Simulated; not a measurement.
# How many bands does the GW gap of HgS (P3_221) need?, part 2 of 2

Aim: see how the G0W0 gap of HgS (P3_221) on PBE moves with empty bands and screening cutoff, and what each rung costs.

G0W0 on PBE, plane waves, PAW. Known limits of the many-body steps: not at the basis limit; no spin-orbit coupling.

So far. Step 4 (985 empty bands, screening to 190 eV): Against the run with 6×6×2 mesh, 457 empty bands, screening to 114 eV, the gap moves by +0.011 eV.

**5. Changing the frequency model: 6×6×2 mesh, 457 empty bands, screening to 114 eV, plasmon pole**

A plasmon pole stands in for the full frequency dependence of the screening; this run shows what that costs in accuracy. Bands and cutoff differ from the step before, so it is read against an earlier run that matches them.

Contents of input.yaml:

```yaml
crystal:
  lattice:
    - [4.4307081365, 0.0, 0.0]
    - [-2.2153540683, 3.837105803, 0.0]
    - [0.0, 0.0, 9.745591]
  atoms:
    - { symbol: Hg, position: [0.24155, 0.0, 0.66666667] }
    - { symbol: Hg, position: [0.75845, 0.75845, 0.0] }
    - { symbol: Hg, position: [0.0, 0.24155, 0.33333333] }
    - { symbol: S, position: [0.543488, 0.0, 0.16666667] }
    - { symbol: S, position: [0.456512, 0.456512, 0.5] }
    - { symbol: S, position: [0.0, 0.543488, 0.83333333] }
kpoints:
  mp_grid: { grid: [6, 6, 2] }
hamiltonian:
  xc: pbe
scf:
  occupations: { method: fixed }
gw:
  n_empty_bands: 457
  ecut_chi: 114
  qp_bands: [v2, c2]
  qp_kpoints: band_edges
  screening: { model: godby_needs }
```

Command:

```sh
> dft run input.yaml --threads 3 --pin off --max-ram 64512MiB --backend cuda --events-out ev --progress --plain --runs-dir out --devices 1 --max-vram 24GiB  # rebuilt from the run's record
```

Numbers of over 12 decimals in the logs are rounded to 6 here.

What it wrote:

```text
GPUs: using 1 of 1 available (devices: 1).
[...]
GPU FFT provider: cuFFT
GPU libraries: cuBLAS 13.8.2, cuFFT 12.4.0, cuSOLVER 12.3.4
Crystal: 6 atoms, lattice volume = 165.686 Å³
Basis set: ecut = 420 eV, 3267 PW (Γ)
Bands: 47, of which v1, the nominal top of the filled ones, is band 39 counted from 1 (38 counted from 0)
Symmetry: 6 space group operations
[...]
k-points: 14 of 72 (time reversal used)
[...]
1    41      8.9604   -13.1450    -3.3075   -16.9192  0.7961     9.4282     9.4271  root
[...]
13    38      5.1984   -18.0885     2.6962   -14.5832  0.7761     4.3843     4.3894  root
    13    39      5.9864   -18.9958     2.3408   -15.9498  0.7811     5.2780     5.2813  root
    13    40      9.5588   -10.7720    -3.6352   -14.9242  0.7992    10.0773    10.0758  root
    13    41      9.9224   -11.8559    -3.8549   -16.3139  0.7931    10.5277    10.5255  root
[key lines of the parts left out:]
SCF converged after 6 iterations
Free energy (F): -44147.461770 eV
Fermi energy:    6.485242 eV
```

Wall time 45 s (1 × NVIDIA H100 80GB HBM3 (shared by 3 runs) with 3 threads of AMD EPYC 7R13 (Zen 3), shared host); peak memory 3 GiB; 98 s of CPU time.

Numbers from this step:

```yaml
bands_summed: 496
plasmon_pole_fit_frequency: 25.48 eV
rpa_eps_infinity_on_this_mesh_eigenvalues: 5.538, 5.538, 7.731
plane_waves_in_the_screening_matrix: 461
g0w0_gap_on_the_mesh: 2.735 eV
k_of_the_valence_top: 0, 0, -0.5
k_of_the_conduction_bottom: 0, 0, 0
starting_gap_on_the_mesh: 1.697 eV
least_direct_g0w0_gap_on_the_computed_points: 2.742 eV
```

Against the run with 6×6×2 mesh, 457 empty bands, screening to 114 eV, the gap moves by +0.08 eV.

**6. Changing the files: 6×6×2 mesh, 457 empty bands, screening to 114 eV, hard PAW files**

Other atomic data (hard PAW) test the pseudisation: the cutoff goes from 420 to 690 eV, with the same valence electrons.

input.yaml, as its differences from that of step 5:

```diff
@@ -16,2 +16,3 @@
   xc: pbe
+  pseudopotentials: { kind: paw, source: dft }
 scf:
@@ -23,2 +24,2 @@
   qp_kpoints: band_edges
-  screening: { model: godby_needs }
+  screening: { model: contour_deformation }
```

What it wrote:

```text
GPUs: using 1 of 1 available (devices: 1).
[...]
GPU FFT provider: cuFFT
GPU libraries: cuBLAS 13.8.2, cuFFT 12.4.0, cuSOLVER 12.3.4
Crystal: 6 atoms, lattice volume = 165.686 Å³
Basis set: ecut = 690 eV, 6845 PW (Γ)
Bands: 47, of which v1, the nominal top of the filled ones, is band 39 counted from 1 (38 counted from 0)
Symmetry: 6 space group operations
[...]
k-points: 14 of 72 (time reversal used)
[...]
1    41      8.9779   -13.1392    -3.3638   -16.9091  0.7663     9.3864     9.3840  root
[...]
13    38      5.2166   -18.0820     2.8254   -14.5752  0.7108     4.5169     4.5353  root
    13    39      6.0040   -18.9851     2.3730   -15.9366  0.7346     5.3174     5.3286  root
    13    40      9.5756   -10.7684    -3.7047   -14.9171  0.7657    10.0229    10.0196  root
    13    41      9.9379   -11.8525    -3.9503   -16.3051  0.7544    10.4455    10.4402  root
[key lines of the parts left out:]
SCF converged after 8 iterations
Free energy (F): -44249.893018 eV
Fermi energy:    6.503199 eV
```

Wall time 67 s (1 × NVIDIA H100 80GB HBM3 (shared by 3 runs) with 3 threads); peak memory 2.6 GiB; 1.8 min of CPU time.

Numbers from this step:

```yaml
bands_summed: 496
rpa_eps_infinity_on_this_mesh_eigenvalues: 5.538, 5.538, 7.737
plane_waves_in_the_screening_matrix: 461
g0w0_gap_on_the_mesh: 2.650 eV
k_of_the_valence_top: 0, 0, -0.5
k_of_the_conduction_bottom: 0, 0, 0
starting_gap_on_the_mesh: 1.697 eV
least_direct_g0w0_gap_on_the_computed_points: 2.654 eV
```

Against the run with 6×6×2 mesh, 457 empty bands, screening to 114 eV, the gap moves by −0.007 eV.

**7. The runs together**

Times are wall times on 1 × NVIDIA H100 80GB HBM3 (shared by 3 runs) with 3 threads of AMD EPYC 7R13 (Zen 3), shared host, good to a factor of about two.

```
 mesh        files            frequency  bands summed  cutoff (eV)  start (eV)  G0W0 (eV)     time  host memory (GiB)
6×6×2  default PAW  contour deformation           200           57       1.697      2.625     12 s                1.4
6×6×2  default PAW  contour deformation           496          114       1.697      2.657     36 s                2.1
6×6×2  default PAW  contour deformation          1024          190       1.697      2.667  2.2 min                4.0
6×6×2  default PAW         plasmon pole           496          114       1.697      2.735     45 s                3.0
6×6×2     hard PAW  contour deformation           496          114       1.697      2.650     67 s                2.6
```

The parts of the quasiparticle energy at the two band edges (eV; QP = start + Σx + Σc − Vxc):

```
       run               edge  start      Σx     Σc     Vxc     Z    QP
 200 bands        valence top   6.49  -20.02   2.85  -16.88  0.74  6.19
 200 bands  conduction bottom   8.18  -14.54  -2.48  -17.66  0.78  8.82
 496 bands        valence top   6.49  -20.02   2.52  -16.88  0.73  5.86
 496 bands  conduction bottom   8.18  -14.54  -2.78  -17.66  0.77  8.52
1024 bands        valence top   6.49  -20.02   2.35  -16.88  0.73  5.69
1024 bands  conduction bottom   8.18  -14.54  -2.94  -17.66  0.77  8.36
```

**8. Outcome**

```json
{
  "200 bands, 57 eV": "2.625 eV",
  "496 bands, 114 eV": "2.657 eV",
  "1024 bands, 190 eV": "2.667 eV",
  "estimated limit in bands and cutoff": "2.68 eV",
  "mesh and start": "6×6×2, PBE"
}
```

**Reading.** A line in one over the bands through the two highest rungs gives 2.68 eV, +0.01 eV from the top rung; the pair below gives 2.68 eV, in fair agreement. The rungs stand 0.05 eV (200 bands), 0.02 eV (496 bands) and 0.01 eV (1024 bands) from it. From 200 to 1024 bands the gap moves by +0.04 eV while the time grows 11-fold. Σc changes by −0.50 eV at the valence top and −0.46 eV at the conduction bottom, so the levels themselves move more than the gap between them. The plasmon-pole model gives +0.08 eV against contour deformation, 8 % of the correction, and saved no time in this program. Hard PAW files move the gap by −0.01 eV at equal bands and cutoff, +0.0004 eV of it in the start. The cheapest rung within 0.1 eV of this estimate is that with 200 bands (12 s). The many-body steps are scalar-relativistic: spin-orbit coupling is not in them.

[Paths, hosts, dates, memory and timing lines, banners, echoed tables and standing remarks are left out of the program output.]

[Logs are printed without paths, hosts, clocks, repeated set-up lines and the standing remarks that a program may print on its own settings, such as how far it seeks lower states.]

[Runs of the session that timed out or met a known fault of the program may be left out.]

[Cells called generated may have been cut or substituted from an entry of the Crystallography Open Database or the Materials Project.]

[Hosts, paths, dates, database ids (printed as entryN), source tags and the programs' standing remarks are cut or masked in the printed files.]
